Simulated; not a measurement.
# Charge state −1 of Mg_Si (site 1) in CaMg3Si4O12 (C2), part 2 of 2

Wanted: the geometry of Mg_Si (site 1) at charge −1 in CaMg3Si4O12 (C2), and the states that it brings. We take a cell of 80 host atoms with 1 Si taken out and 1 Mg put in.

Plane-wave PAW DFT, PBEsol; relaxation and single points of a defect supercell at fixed charge in a uniform background.

So far: Starting point; Geometry, PBEsol.

### 3. Single point

Level of this step: plane-wave PAW DFT, PBEsol; single point of a charged defect supercell on the structure relaxed with PBEsol.

The relaxed structure is kept and the sampling changed to a 2×2×2 shifted mesh. This run also reports how far each state near the gap is spread, and the spin density at the nuclei.

The sampling is now a 2×2×2 shifted mesh.

qm1_M1.point/input.yaml

```yaml
crystal:
  checkpoint: "../qm1_M1.relax.run"
  host: checkpoint
total_charge: -1
basis:
  ecutwfc: 420
  xc_grid: 2
hamiltonian:
  xc: pbesol
kpoints:
  mp_grid: { grid: [2, 2, 2], shift: [0.5, 0.5, 0.5] }
magnetization:
  spin_polarized: true
  initial_magnetization: 1
  spin_locking: { lock_magnetization: hard }
scf:
  occupations: { method: fermi_dirac, width: 0.01 }
  max_iter: 100
output:
  forces: true
  eigenvalues: true
  charged_corrections:
    epsilon: [[2.95, 0.0, 0.03], [0.0, 2.96, 0.0], [0.03, 0.0, 3.03]]
    static_epsilon: [[8.32, 0.0, -0.49], [0.0, 8.02, 0.0], [-0.49, 0.0, 7.21]]
    defect_position: [0.603407, 0.407914, 0.302472]
  eigenstates: { localisation: true }
  populations: true
  efg: {}
checkpoint:
  read: "../qm1_M1.relax.run"
  write: "../qm1_M1.point.run"
  compress: false
  write_wavefunctions: false
  write_every: 100000
```

On the command line:

```sh
$ dft run input.yaml --threads 4 --pin off --max-ram 7536MiB --backend cpu --events-out ev --progress --plain --runs-dir out
```

Numbers of over 12 decimals in the logs are rounded to 6 here.

The program printed:

```text
[...]
crystal.checkpoint: the structure is that of <dir>, a `relax` run, at its step 15: its result, under pbesol at a charge of -1 e; 80 atoms read, 0 with a starting moment; crystal.structure_sha256 for this input is
[...]
Crystal: 80 atoms, lattice volume = 867.851 Å³
Basis set: ecut = 420 eV, 16945 PW (Γ), exchange–correlation on 144×144×180 points (8 copies of the dense FFT grid, shifted against one another)
Bands: 340, of which v1, the nominal top of the filled ones, is band 260 counted from 1 (259 counted from 0)
Symmetry: 1 space group operations
[...]
k-points: 4 of 8 (time reversal used)
[...]
Stability of the state it starts from, as read at its close in the collinear treatment: not read negative (Ritz values of 1 − χ₀K, real part plus size of imaginary part, from 0.90 to 1.1, by its mixing steps under no symmetry); [...]
Starting moments: Σ|m| = 1 μB on 80 of 80 sites; this step starts from the density that it was given
[...]
iter 1 solved again at ethr=4.69e-7 eV; its pass at ethr=3.10e-3 eV (dr2=2.43e-3 eV) is discarded
[...]
SCF iter   8: F=-68373.290151 eV  HF=-68373.290151 eV  |F-HF|=2.76e-10  |Δ(HF+E_count)|=  4.07e-10  Δρ=5.05e-7 (↑4.19e-7 ↓5.05e-7)  dr2=4.88e-9  dr2_m=5.02e-10  M=1.000 μB ∫|m|=1.085 μB  ethr=7.35e-12  ⟨swp⟩=3.0  Hψ=6146  notcnv=0
SCF 1 converged in 8 iterations: F = -68373.290151 eV  dr2 = 4.88e-9
[...]
SCF converged after 8 iterations
[...]
Magnetization: 1.0000 μB (260.0000 up, 259.0000 down)
Absolute magnetization: 1.0857 μB (∫|ρ↑−ρ↓|, with the PAW one-centre terms)
[...]
Per-site moments (μB) at R_I (Å): [(-0.00166582, 0.918547), (2.442783264106429e-5, 0.916111), (8.805739776418652e-6, 0.923343), [... 77 left out ...]
Free energy (F): -68373.290151 eV
[...]
Internal energy: -68373.290151 eV  (E = F + TS)
E sigma→0 (E₀):  -68373.290151 eV
Entropy (-TS):   -0.000000 eV (-0.000 meV/atom)
Fermi energy:    6.002383 (↑ 8.356292, ↓ 6.000968) eV
[...]
--- Forces (eV/Å), atoms counted from 1 ---
  atom   1  Ca    -0.00075291     0.00603962    -0.00213988
  atom   2  Ca     0.00373804     0.00094793     0.00620513
  [... 4 atoms left out ...]
  atom   7  Mg    -0.00228579    -0.00466571     0.00497302
  [... 4 atoms left out ...]
  atom  12  Mg     0.00371666     0.00533274    -0.00880788
  atom  13  Mg     0.00542626    -0.00717042    -0.01242167
  [... 8 atoms left out ...]
  atom  22  Si    -0.00050627     0.00105099    -0.00781753
  [... 4 atoms left out ...]
  atom  27  Mg    -0.00989617    -0.00159813     0.00090179
  [... 15 atoms left out ...]
  atom  43  O     -0.00919329     0.00150403     0.00290413
  [... 15 atoms left out ...]
  atom  59  O      0.00480523     0.01392229     0.00365534
  [... 11 atoms left out ...]
  atom  71  O     -0.00480266    -0.00402766     0.00585926
  [... 3 atoms left out ...]
  atom  75  O      0.00233774     0.00275357     0.00029537
  [... 5 atoms left out ...]
  max |Σ_I F_I| component: 4.67e-5 eV/Å
--- PAW observables at the nuclei: V_zz in 10²¹ V/m², potentials from the cell's mean, atoms counted from 1 ---
  atom   1  Ca V_zz =    -4.957859   η = 0.8507   by run symmetry: allowed
            electrostatic potential = -2215.307993 V   contact ρ = 41137.853133 e/Å³   contact ρ_s (e/Å³): all electrons -0.058603, valence -0.061104
  [... 10 lines on atoms farther from the defect left out ...]
  atom   7  Mg V_zz =    -2.377573   η = 0.2091   by run symmetry: allowed
[...]
atom  12  Mg V_zz =    -1.198281   η = 0.6674   by run symmetry: allowed
[...]
atom  13  Mg V_zz =    +1.741930   η = 0.8907   by run symmetry: allowed
[...]
atom  22  Si V_zz =    +4.058830   η = 0.3234   by run symmetry: allowed
[...]
atom  27  Mg V_zz =    -1.496669   η = 0.8690   by run symmetry: allowed
[...]
atom  43  O  V_zz =    +2.671913   η = 0.1483   by run symmetry: allowed
[...]
atom  59  O  V_zz =   +20.977103   η = 0.1184   by run symmetry: allowed
[...]
atom  71  O  V_zz =    +5.478273   η = 0.6078   by run symmetry: allowed
[...]
atom  75  O  V_zz =    +4.308166   η = 0.7936   by run symmetry: allowed
[...]
F Makov-Payne    = n/a  (the rows are of the electrons' constant alone; dft place-levels tells what screens the charge)
[...]
--- Band table (eV; the first three rows and the last of 8) ---
[...]
[... further k-points left out ...]
--- Löwdin populations: 80 sites ---
  site symbol       q [e]    m [muB]
     0     Ca      8.2551    -0.0014
     1     Ca      8.2419    -0.0000
  [... 4 atoms left out ...]
     6     Mg      8.4114    -0.0004
  [... 4 atoms left out ...]
    11     Mg      8.4123    -0.0003
    12     Mg      8.3785    -0.0013
  [... 8 atoms left out ...]
    21     Si      2.4420    -0.0001
  [... 4 atoms left out ...]
    26     Mg      8.4056    -0.0042
  [... 15 atoms left out ...]
    42      O      7.3703     0.0818
  [... 15 atoms left out ...]
    58      O      6.9126     0.7415
  [... 11 atoms left out ...]
    70      O      7.0329     0.0034
  [... 3 atoms left out ...]
    74      O      7.0484     0.0061
  [... 5 atoms left out ...]
  spilling = 0.011399 (of n_electrons = 519.000000)
```

The job ended after 3.3 min (4 threads of Arm Neoverse V2, shared host; peak memory 5.7 GiB; 12 min of CPU time).

Under PBEsol at a 2×2×2 shifted mesh the largest force component on this structure is 0.03 eV/Å.

From eigenstates.tsv, first k-point; energies on the run's zero. The participation number counts the atoms that a state is spread over, of 80; bands count from 0.

```csv
spin,band,energy (eV),occupation,participation,largest share on,share
down,253,5.558,1.00,15.2,O59,0.18
down,254,5.610,1.00,10.8,O43,0.23
down,255,5.634,1.00,16.4,O57,0.14
down,256,5.720,1.00,4.3,O43,0.47
down,257,5.791,1.00,6.1,O43,0.34
down,258,5.835,1.00,5.2,O75,0.36
down,259,6.182,0.00,2.2,O59,0.66
down,260,10.885,0.00,65.1,Mg16,0.04
down,261,12.134,0.00,41.7,Mg15,0.08
down,262,12.321,0.00,26.2,Mg16,0.11
down,263,12.570,0.00,33.3,Mg15,0.10
up,254,5.525,1.00,18.5,O56,0.11
up,255,5.582,1.00,12.9,O55,0.17
up,256,5.616,1.00,12.2,O57,0.19
up,257,5.656,1.00,9.7,O43,0.27
up,258,5.695,1.00,4.0,O43,0.49
up,259,5.825,1.00,4.8,O75,0.38
up,260,10.877,0.00,65.1,Mg16,0.04
up,261,12.123,0.00,42.1,Mg15,0.08
up,262,12.307,0.00,25.9,Mg16,0.12
up,263,12.560,0.00,33.2,Mg15,0.10
up,264,12.704,0.00,49.6,Ca3,0.06
```

Under PBEsol at the first k-point of a 2×2×2 shifted mesh, the highest filled state is spin down, spread over 5 of 80 atoms, and the lowest empty one, 0.35 eV above it, is spin down, spread over 2 of 80 atoms.

Valence electrons by atom (Löwdin), nearest atoms first, with the excess over far atoms of the same element, which can also hold differences between inequivalent host sites (the log counts sites from 0):

```csv
atom,distance from the centre (Å),electrons,excess
Mg27,0.25,8.406,0.012
O59,1.75,6.913,-0.042
O43,1.81,7.370,0.416
O71,1.94,7.033,0.078
O75,2.10,7.048,0.094
Ca1,3.03,8.255,0.012
Si22,3.07,2.442,0.038
Mg13,3.18,8.379,-0.015
```

The largest moments in the atoms' spheres: O59 0.59, O63 0.09, O43 0.07, O33 0.01, O35 0.01, O50 0.01 μB.

Isotropic hyperfine couplings from the contact spin densities (Fermi contact term with core polarisation, no dipolar part), the largest:

```csv
atom,isotope,distance from the centre (Å),contact spin density (e/Å³),A (MHz)
O59,17O,1.75,0.193,-17.3
O63,17O,3.74,0.0716,-6.4
Si31,29Si,4.09,-0.0377,5.0
Mg11,25Mg,3.56,-0.0712,2.9
Ca1,43Ca,3.03,-0.0586,2.6
Mg27,25Mg,0.25,-0.0518,2.1
O35,17O,4.25,0.0213,-1.9
O79,17O,3.43,-0.0197,1.8
O43,17O,1.81,0.0160,-1.4
O75,17O,2.10,0.0160,-1.4
```

### 4. Summary of results

| Property | Result |
| --- | --- |
| charge | −1 |
| total moment | 1.00 μB, locked in the input |
| energy gained in the first finished relaxation of this state as set up | 6.94 eV, from the randomly displaced start |
| largest displacement from the ideal sites | 0.53 Å |
| neighbours of Mg27 | O 1.85, O 1.90, O 1.92, O 1.94, Si 2.99, Si 3.14, Mg 3.15, Ca 3.19 Å |
| move of Mg27 off its site | 0.26 Å |
| highest filled state at the first k-point | spin down, spread over 5 of 80 atoms |
| lowest empty state at the first k-point | 0.35 eV above it, spin down, spread over 2 of 80 atoms |
| largest moment in an atom's sphere | 0.59 μB on O59 |
| largest contact hyperfine coupling | -17.3 MHz (17O, O59) |

At charge −1 the cell relaxes by 6.94 eV from its start (a figure that depends in part on that start) in its first finished relaxation; after the last one (PBEsol) atoms stand up to 0.53 Å from the ideal sites; at the first k-point the highest filled state is spread over 5 of 80 atoms and the lowest empty one lies 0.35 eV above it. The energy fell by 6.939 eV from the randomly displaced start; against the sites as typed, O75 ends farthest off, by 0.53 Å, once the mean shift is taken out. What this leaves open: PBEsol makes the gap too small and tends to spread out bound carriers.

[Logs are printed without paths, hosts, clocks, repeated set-up lines and the standing remarks that a program may print on its own settings, such as how far it seeks lower states.]

[Hosts, paths, dates, database ids (printed as entryN), source tags and the programs' standing remarks are cut or masked in the printed files.]

[A defect's name tells the site on which it was built; relaxed atoms can leave that site.]

[For some hosts the program warned that the k-mesh of the response run may be too coarse for force constants and the static dielectric constant; such warnings are not shown here.]
